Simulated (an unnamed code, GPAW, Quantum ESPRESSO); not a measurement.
# Monolayer T-SnBr2: surface electronic structure, part 5 of 8

Wanted: the bands by layer, the work function or ionisation potential, and valence spectra of monolayer T-SnBr2.

unnamed code, Quantum ESPRESSO 7.5 and GPAW 26.7.0; DFT, PBEsol, plane-wave PAW, default files, scalar-relativistic (the session's first sound run).

So far, gap on the k-mesh (eV): step 3 (relaxing the atoms, PBEsol) 1.97; step 4 (layer-resolved bands, DOS and potential, PBEsol) 1.97; step 5 (with spin–orbit coupling, PBEsol spin-orbit) 1.92; step 6 (Quantum ESPRESSO: self-consistent run) 1.98.

## Step 9: Quantum ESPRESSO: bands

Level of this step: DFT, PBEsol, plane waves, ultrasoft GBRV pseudopotentials, scalar-relativistic (Quantum ESPRESSO).

The bands are solved at chosen points on the fixed potential, and their plane-wave coefficients give each state's share by layer.

bands.in

```
&control
  calculation = 'bands'
  prefix = 'pes'
  outdir = './tmp'
  pseudo_dir = './pp'
  verbosity = 'high'
/
&system
  ibrav = 0
  nat = 3
  ntyp = 2
  ecutwfc = 40.0
  ecutrho = 200.0
  occupations = 'smearing'
  nbnd = 22
  smearing = 'fd'
  degauss = 0.00147
/
&electrons
  conv_thr = 1.8e-08
  mixing_beta = 0.3
  electron_maxstep = 120
  mixing_mode = 'local-TF'
  diago_full_acc = .true.
/
ATOMIC_SPECIES
Br 79.9040 br_pbesol_v1.4.uspp.F.UPF
Sn 118.7100 sn_pbesol_v1.4.uspp.F.UPF
CELL_PARAMETERS angstrom
 4.329809838 0.000000000 0.000000000
 -2.164904919 3.749725313 0.000000000
 0.000000000 0.000000000 18.345602034
ATOMIC_POSITIONS crystal
Br 0.333333333 0.666666667 0.588583221
Sn 0.000000000 0.000000000 0.500000000
Br 0.666666667 0.333333333 0.411416779
K_POINTS crystal
48
 0.33333333 0.33333333 0.00000000 1
 0.31666667 0.31666667 0.00000000 1
 0.30000000 0.30000000 0.00000000 1
 0.28333333 0.28333333 0.00000000 1
 0.26666667 0.26666667 0.00000000 1
 0.25000000 0.25000000 0.00000000 1
 ! [... 40 more points ...]
 0.36666667 0.26666667 0.00000000 1
 0.35000000 0.30000000 0.00000000 1
```

Started as:

```bash
$ OMP_NUM_THREADS=1 mpirun -n 4 pw.x -nk 4 -in bands.in > bands.out
```

The log of the run:

```text
[banner, memory and clock lines left out]
Program PWSCF v.7.5 starts

          URL

     Atomic positions and unit cell read from directory:
     ./tmp/pes.save/

     Message from routine setup:
     using ibrav=0 with symmetry is DISCOURAGED, use correct ibrav instead

     G-vector sticks info

     bravais-lattice index     =            0
     lattice parameter (alat)  =       8.1822  a.u.
     unit-cell volume          =    2010.0037 (a.u.)^3
     number of atoms/cell      =            3
     number of atomic types    =            2
     number of electrons       =        28.00
     number of Kohn-Sham states=           22
     kinetic-energy cutoff     =      40.0000  Ry
     charge density cutoff     =     200.0000  Ry
     Exchange-correlation= SLA  PW   PSX  PSC
                           (   1   4  10   8   0   0   0)

     celldm(1)=   8.182155  celldm(2)=   0.000000  celldm(3)=   0.000000
     celldm(4)=   0.000000  celldm(5)=   0.000000  celldm(6)=   0.000000

     crystal axes: (cart. coord. in units of alat)
               a(1) = (   1.000000   0.000000   0.000000 )
               a(2) = (  -0.500000   0.866025   0.000000 )
               a(3) = (   0.000000   0.000000   4.237046 )

     reciprocal axes: (cart. coord. in units 2 pi/alat)
               b(1) = (  1.000000  0.577350 -0.000000 )
               b(2) = (  0.000000  1.154701  0.000000 )
               b(3) = (  0.000000 -0.000000  0.236014 )

     PseudoPot. # 1 for Br read from file:
     ./pp/br_pbesol_v1.4.uspp.F.UPF
     Pseudo is Ultrasoft + core correction, Zval =  7.0
     Generated by new atomic code, or converted to UPF format
     Using radial grid of  879 points,  6 beta functions with:
                l(1) =   0
                l(2) =   0
                l(3) =   1
                l(4) =   1
                l(5) =   2
                l(6) =   2
     Q(r) pseudized with  8 coefficients,  rinner =    1.200   1.200   1.200
                                                       1.200   1.200

     PseudoPot. # 2 for Sn read from file:
     ./pp/sn_pbesol_v1.4.uspp.F.UPF
     Pseudo is Ultrasoft + core correction, Zval = 14.0
     Generated by new atomic code, or converted to UPF format
     Using radial grid of  891 points,  6 beta functions with:
                l(1) =   0
                l(2) =   0
                l(3) =   1
                l(4) =   1
                l(5) =   2
                l(6) =   2
     Q(r) pseudized with  8 coefficients,  rinner =    1.350   1.350   1.350
                                                       1.350   1.350

     atomic species   valence    mass     pseudopotential
     Br                7.00    79.90400     Br( 1.00)
     Sn               14.00   118.71000     Sn( 1.00)

     12 Sym. Ops., with inversion, found

                                    s                        frac. trans.

      isym =  1     identity

 cryst.   s( 1) = (     1          0          0      )
                  (     0          1          0      )
                  (     0          0          1      )

 cart.    s( 1) = (  1.0000000  0.0000000  0.0000000 )
                  (  0.0000000  1.0000000  0.0000000 )
                  (  0.0000000  0.0000000  1.0000000 )

      isym =  2     180 deg rotation - cart. axis [1,0,0]

 cryst.   s( 2) = (     1          0          0      )
                  (    -1         -1          0      )
                  (     0          0         -1      )

 cart.    s( 2) = (  1.0000000  0.0000000  0.0000000 )
                  (  0.0000000 -1.0000000  0.0000000 )
                  (  0.0000000  0.0000000 -1.0000000 )

      isym =  3     120 deg rotation - cryst. axis [0,0,1]

 cryst.   s( 3) = (     0          1          0      )
                  (    -1         -1          0      )
                  (     0          0          1      )

 cart.    s( 3) = ( -0.5000000 -0.8660254  0.0000000 )
                  (  0.8660254 -0.5000000  0.0000000 )
                  (  0.0000000  0.0000000  1.0000000 )

      isym =  4     120 deg rotation - cryst. axis [0,0,-1]

 cryst.   s( 4) = (    -1         -1          0      )
                  (     1          0          0      )
                  (     0          0          1      )

 cart.    s( 4) = ( -0.5000000  0.8660254  0.0000000 )
                  ( -0.8660254 -0.5000000  0.0000000 )
                  (  0.0000000  0.0000000  1.0000000 )

      isym =  5     180 deg rotation - cryst. axis [0,1,0]

 cryst.   s( 5) = (    -1         -1          0      )
[...]
cart.    s( 5) = ( -0.5000000 -0.8660254  0.0000000 )
[...]
isym =  6     180 deg rotation - cryst. axis [1,1,0]

 cryst.   s( 6) = (     0          1          0      )
[...]
cart.    s( 6) = ( -0.5000000  0.8660254  0.0000000 )
[...]
isym =  7     inversion

 cryst.   s( 7) = (    -1          0          0      )
[...]
cart.    s( 7) = ( -1.0000000  0.0000000  0.0000000 )
[...]
isym =  8     inv. 180 deg rotation - cart. axis [1,0,0]

 cryst.   s( 8) = (    -1          0          0      )
[...]
cart.    s( 8) = ( -1.0000000  0.0000000  0.0000000 )
[...]
isym =  9     inv. 120 deg rotation - cryst. axis [0,0,1]

 cryst.   s( 9) = (     0         -1          0      )
[...]
cart.    s( 9) = (  0.5000000  0.8660254  0.0000000 )
[...]
isym = 10     inv. 120 deg rotation - cryst. axis [0,0,-1]

 cryst.   s(10) = (     1          1          0      )
[...]
cart.    s(10) = (  0.5000000 -0.8660254  0.0000000 )
[...]
isym = 11     inv. 180 deg rotation - cryst. axis [0,1,0]

 cryst.   s(11) = (     1          1          0      )
                  (     0         -1          0      )
                  (     0          0          1      )

 cart.    s(11) = (  0.5000000  0.8660254  0.0000000 )
                  (  0.8660254 -0.5000000  0.0000000 )
                  (  0.0000000  0.0000000  1.0000000 )

      isym = 12     inv. 180 deg rotation - cryst. axis [1,1,0]

 cryst.   s(12) = (     0         -1          0      )
                  (    -1          0          0      )
                  (     0          0          1      )

 cart.    s(12) = (  0.5000000 -0.8660254  0.0000000 )
                  ( -0.8660254 -0.5000000  0.0000000 )
                  (  0.0000000  0.0000000  1.0000000 )

   Cartesian axes

     site n.     atom                  positions (alat units)
         1        Br     tau(   1) = (  -0.0000000   0.5773503   2.4938540  )
[...]
k(   14) = (   0.1166667   0.2020726   0.0000000), wk =   0.0416667
        k(   15) = (   0.1000000   0.1732051   0.0000000), wk =   0.0416667
        k(   16) = (   0.0833333   0.1443376   0.0000000), wk =   0.0416667
[...]
cryst. coord.
[...]
k(   41) = (   0.4666667   0.0666667   0.0000000), wk =   0.0416667
        k(   42) = (   0.4500000   0.1000000   0.0000000), wk =   0.0416667
        k(   43) = (   0.4333333   0.1333333   0.0000000), wk =   0.0416667
        k(   44) = (   0.4166667   0.1666667   0.0000000), wk =   0.0416667
        k(   45) = (   0.4000000   0.2000000   0.0000000), wk =   0.0416667
        k(   46) = (   0.3833333   0.2333333   0.0000000), wk =   0.0416667
        k(   47) = (   0.3666667   0.2666667   0.0000000), wk =   0.0416667
        k(   48) = (   0.3500000   0.3000000   0.0000000), wk =   0.0416667

     Dense  grid:    96085 G-vectors     FFT dimensions: (  40,  40, 160)

     Smooth grid:    68863 G-vectors     FFT dimensions: (  36,  36, 144)

     The potential is recalculated from file :
     ./tmp/pes.save/charge-density

     negative rho (up, down):  8.815E-05 0.000E+00
     Starting wfcs are   17 randomized atomic wfcs +    5 random wfcs

     Band Structure Calculation
     Davidson diagonalization with overlap

     Computing kpt #:     1  of    12 on this pool

     Computing kpt #:     2  of    12 on this pool
     c_bands:  1 eigenvalues not converged

     Computing kpt #:     3  of    12 on this pool
     c_bands:  1 eigenvalues not converged

     Computing kpt #:     4  of    12 on this pool

     Computing kpt #:     5  of    12 on this pool

     Computing kpt #:     6  of    12 on this pool

     Computing kpt #:     7  of    12 on this pool

     Computing kpt #:     8  of    12 on this pool

     Computing kpt #:     9  of    12 on this pool

     Computing kpt #:    10  of    12 on this pool

     Computing kpt #:    11  of    12 on this pool

     Computing kpt #:    12  of    12 on this pool

     ethr =  6.43E-11,  avg # of iterations =104.3

     End of band structure calculation

          k = 0.3333 0.5774 0.0000 (  8640 PWs)   bands (ev):

   -23.5881 -23.5881 -23.5756 -23.5661 -23.5661 -16.8481 -16.8481  -9.3700
    -6.3288  -6.3288  -5.9142  -4.6753  -4.6753  -2.9849   1.0398   1.0398
     1.5250   4.4865   4.7682   4.7682   5.5023   6.1315

          k = 0.3167 0.5485 0.0000 (  8620 PWs)   bands (ev):

   -23.5892 -23.5869 -23.5756 -23.5669 -23.5652 -16.8618 -16.8365  -9.3688
    -6.3316  -6.3282  -5.8922  -4.7053  -4.6462  -2.9893   1.0275   1.0338
     1.5235   4.4499   4.6368   4.8866   5.4677   6.0825

          k = 0.3000 0.5196 0.0000 (  8606 PWs)   bands (ev):

   -23.5902 -23.5858 -23.5758 -23.5677 -23.5644 -16.8786 -16.8268  -9.3645
    -6.3428  -6.3154  -5.8342  -4.7375  -4.6170  -2.9999   0.9999   1.0108
     1.5156   4.3919   4.4904   4.9376   5.3568   6.0798

          k = 0.2833 0.4907 0.0000 (  8606 PWs)   bands (ev):

   -23.5910 -23.5847 -23.5760 -23.5684 -23.5637 -16.8984 -16.8192  -9.3558
    -6.3572  -6.2826  -5.7543  -4.7696  -4.5895  -3.0136   0.9470   0.9860
     1.4990   4.3356   4.3380   4.9160   5.1923   5.8704

          k = 0.2667 0.4619 0.0000 (  8584 PWs)   bands (ev):

   -23.5915 -23.5838 -23.5764 -23.5690 -23.5631 -16.9213 -16.8142  -9.3416
    -6.3612  -6.2359  -5.6622  -4.7989  -4.5655  -3.0277   0.8806   0.9507
     1.4749   4.1895   4.2842   4.8502   4.9992   5.6688

          k = 0.2500 0.4330 0.0000 (  8560 PWs)   bands (ev):

   -23.5917 -23.5829 -23.5767 -23.5695 -23.5628 -16.9470 -16.8119  -9.3215
    -6.3491  -6.1786  -5.5640  -4.8227  -4.5461  -3.0405   0.8039   0.9034
     1.4458   4.0537   4.2350   4.7639   4.7928   5.4885

          k = 0.2333 0.4041 0.0000 (  8564 PWs)   bands (ev):

   -23.5916 -23.5821 -23.5771 -23.5700 -23.5627 -16.9751 -16.8125  -9.2953
    -6.3180  -6.1137  -5.4631  -4.8380  -4.5322  -3.0512   0.7185   0.8442
     1.4132   3.9369   4.1796   4.5836   4.6758   5.3330

          k = 0.2167 0.3753 0.0000 (  8548 PWs)   bands (ev):

   -23.5912 -23.5814 -23.5775 -23.5704 -23.5628 -17.0054 -16.8158  -9.2635
    -6.2668  -6.0436  -5.3622  -4.8429  -4.5243  -3.0594   0.6249   0.7746
     1.3772   3.8433   4.1056   4.3800   4.6045   5.1996

          k = 0.2000 0.3464 0.0000 (  8566 PWs)   bands (ev):

[...]
1.3362   3.7730   4.0052   4.1917   4.5605   5.0849

          k = 0.1833 0.3175 0.0000 (  8570 PWs)   bands (ev):

[...]
1.2872   3.7179   3.8827   4.0351   4.5363   4.9906

          k = 0.1667 0.2887 0.0000 (  8588 PWs)   bands (ev):

[...]
1.2270   3.6518   3.7490   3.9432   4.5083   4.9283

          k = 0.1500 0.2598 0.0000 (  8576 PWs)   bands (ev):

[...]
1.1537   3.5562   3.6130   3.9387   4.4529   4.9118

          k = 0.1333 0.2309 0.0000 (  8568 PWs)   bands (ev):

[...]
1.0684   3.4534   3.4804   4.0009   4.3676   4.9357

          k = 0.1167 0.2021 0.0000 (  8579 PWs)   bands (ev):

[...]
0.9754   3.3544   3.3616   4.1092   4.2651   4.9800

          k = 0.1000 0.1732 0.0000 (  8561 PWs)   bands (ev):

[...]
0.8813   3.2368   3.2858   4.1566   4.2534   5.0269

          k = 0.0833 0.1443 0.0000 (  8577 PWs)   bands (ev):

[...]
0.7931   3.1286   3.2251   4.0490   4.4261   5.0635

[...]
k = 0.4667 0.3464 0.0000 (  8622 PWs)   bands (ev):

[...]
1.6000   3.1434   4.9852   5.0008   5.4058   5.6111

          k = 0.4500 0.3753 0.0000 (  8610 PWs)   bands (ev):

[...]
1.5931   3.2319   4.9893   4.9987   5.4783   5.6160

          k = 0.4333 0.4041 0.0000 (  8610 PWs)   bands (ev):

[...]
1.5834   3.3563   4.9673   5.0153   5.5707   5.6074

          k = 0.4167 0.4330 0.0000 (  8594 PWs)   bands (ev):

[...]
1.5710   3.5167   4.9320   5.0310   5.5721   5.6759

          k = 0.4000 0.4619 0.0000 (  8594 PWs)   bands (ev):

   -23.5931 -23.5829 -23.5767 -23.5686 -23.5625 -16.9015 -16.8186  -9.3657
    -6.5070  -6.1149  -5.6790  -4.7412  -4.6014  -3.1002   0.6703   1.1236
     1.5569   3.7111   4.8826   5.0373   5.5159   5.7863

          k = 0.3833 0.4907 0.0000 (  8586 PWs)   bands (ev):

   -23.5919 -23.5842 -23.5762 -23.5682 -23.5634 -16.8882 -16.8228  -9.3664
    -6.4535  -6.1969  -5.7601  -4.7377  -4.6119  -3.0464   0.8153   1.0910
     1.5428   3.9348   4.8215   5.0194   5.4705   5.8931

          k = 0.3667 0.5196 0.0000 (  8592 PWs)   bands (ev):

   -23.5906 -23.5855 -23.5758 -23.5676 -23.5643 -16.8745 -16.8289  -9.3678
    -6.4001  -6.2612  -5.8358  -4.7237  -4.6278  -3.0101   0.9316   1.0677
     1.5315   4.1751   4.7561   4.9655   5.4622   5.9852

          k = 0.3500 0.5485 0.0000 (  8616 PWs)   bands (ev):

   -23.5893 -23.5868 -23.5756 -23.5669 -23.5652 -16.8609 -16.8372  -9.3693
    -6.3547  -6.3055  -5.8924  -4.7020  -4.6492  -2.9906   1.0077   1.0518
     1.5258   4.3960   4.7103   4.8792   5.4841   6.0572

     XML data file, pseudopotentials, collected wavefunctions

```

A(k,E), total over k along the path and E. Zero: valence-band maximum.

Values in eV⁻¹, 12 rows by 16 columns, each cell a mean:
```
2.3 2.5 2.2 1.4 1.1 1.0 1.0 1.0 1.1 1.7 1.8 1.4 1.2 1.3 1.9 2.3
0.1 0.2 0.6 1.5 1.7 1.1 1.0 1.1 1.2 1.1 1.0 1.0 1.0 1.0 0.4 0.1
0.0 0.0 0.1 0.1 0.3 0.9 1.0 1.0 0.7 0.2 0.1 0.1 0.1 0.1 0.0 0.0
0.1 0.1 0.1 0.1 0.1 0.1 0.1 0.1 0.1 0.1 0.1 0.0 0.0 0.0 0.0 0.1
0.9 0.9 0.9 0.9 0.7 0.3 0.1 0.2 0.5 0.7 0.5 0.2 0.2 0.3 0.8 0.9
0.2 0.2 0.3 0.3 0.5 1.0 1.1 1.1 0.7 0.5 0.7 1.0 1.0 0.8 0.4 0.2
1.9 1.9 2.0 2.5 2.9 3.9 4.6 4.4 3.4 2.4 2.0 2.0 2.0 1.9 1.9 1.9
1.2 1.3 1.8 2.0 2.0 1.0 0.3 0.5 1.4 2.2 2.0 1.9 1.9 1.9 1.5 1.2
1.9 1.7 1.2 0.4 0.1 0.1 0.1 0.1 0.1 0.3 0.9 1.0 1.0 1.1 1.5 1.9
0.1 0.1 0.1 0.1 0.0 0.0 0.0 0.0 0.0 0.1 0.1 0.1 0.1 0.1 0.1 0.1
0.1 0.1 0.1 0.2 0.3 0.5 0.6 0.6 0.4 0.2 0.1 0.1 0.1 0.1 0.1 0.1
0.9 0.9 0.9 0.8 0.7 0.5 0.4 0.4 0.6 0.8 0.9 0.9 0.9 0.9 0.9 0.9
```
Columns: k along the path (Å⁻¹) from 0 to 2.29; rows upwards: E (eV) from -6.86 to 4.45.

Peaks of A(k,E) at the labelled points: for each region the eleven nearest the zero at most, each over 6 % of that point's highest, and the highest may be left out; weight and spread sum the levels within three half widths or 0.3 eV, so near peaks share levels. Peaks of the spectral function, the first 40 of 59 rows:

| point | weight on | E (eV) | A (1/eV) | weight near the peak | rms spread of levels (eV) |
| --- | --- | --- | --- | --- | --- |
| K | total | -6.38 | 3.171 | 1 | 0 |
| K | total | -3.34 | 6.54 | 2 | 0 |
| K | total | -2.94 | 3.579 | 1 | 0 |
| K | total | -1.7 | 6.405 | 2 | 0 |
| K | total | 0 | 3.216 | 1 | 0 |
| K | total | 4.02 | 6.501 | 2 | 0 |
| K | total | 4.5 | 3.443 | 1 | 0 |
| K | top | -6.38 | 0.383 | 0.12 | 0 |
| K | top | -3.34 | 1.764 | 0.534 | 0 |
| K | top | -2.94 | 1.221 | 0.35 | 0 |
| K | top | -1.7 | 2.114 | 0.66 | 0 |
| K | top | 0 | 1.08 | 0.336 | 0 |
| K | top | 4.02 | 1.185 | 0.361 | 0 |
| K | top | 4.5 | 0.875 | 0.26 | 0 |
| K | middle | -6.38 | 1.103 | 0.349 | 0 |
| K | middle | -3.34 | 1.151 | 0.361 | 0 |
| K | middle | -1.7 | 0.445 | 0.138 | 0 |
| K | middle | 0 | 0.458 | 0.143 | 0 |
| K | middle | 4.02 | 2.394 | 0.75 | 0 |
| K | middle | 4.5 | 0.267 | 0.052 | 0 |
| Γ | total | -5.92 | 3.182 | 1 | 0 |
| Γ | total | -1.68 | 12.05 | 5 | 0.064 |
| Γ | total | -0.62 | 3.31 | 1 | 0 |
| Γ | total | 1.98 | 3.207 | 1 | 0 |
| Γ | total | 3.56 | 6.383 | 2 | 0 |
| Γ | top | -5.92 | 0.469 | 0.147 | 0 |
| Γ | top | -1.68 | 4.15 | 1.73 | 0.065 |
| Γ | top | -0.62 | 0.796 | 0.236 | 0 |
| Γ | top | 1.98 | 0.747 | 0.233 | 0 |
| Γ | top | 3.56 | 0.788 | 0.245 | 0 |
| Γ | middle | -5.92 | 1.227 | 0.387 | 0 |
| Γ | middle | -1.68 | 0.671 | 0.282 | 0.064 |
| Γ | middle | -0.62 | 0.452 | 0.14 | 0 |
| Γ | middle | 1.98 | 0.261 | 0.079 | 0 |
| Γ | middle | 3.56 | 2.669 | 0.84 | 0 |
| M | total | -6.38 | 3.168 | 1 | 0 |
| M | total | -3.7 | 3.254 | 1 | 0 |
| M | total | -2.66 | 3.859 | 2 | 0.108 |
| M | total | -2.46 | 3.885 | 2 | 0.108 |
| M | total | -1.64 | 6.466 | 2 | 0.003 |

Levels are drawn here with a half width of 0.1 eV, so heights of A(k,E) don't compare between steps with other widths.

(Part 5 of 8 ends here.)

[Logs are printed without paths, hosts, clocks, repeated set-up lines and the standing remarks that a program may print on its own settings, such as how far it seeks lower states.]

[Hosts, paths, dates, database ids (printed as entryN), source tags and the programs' standing remarks are cut or masked in the printed files.]

[Maps of the electrostatic potential energy from the unnamed code leave out the sawtooth potential of an applied field or a dipole correction, so their vacuum need not be flat; work functions include it.]
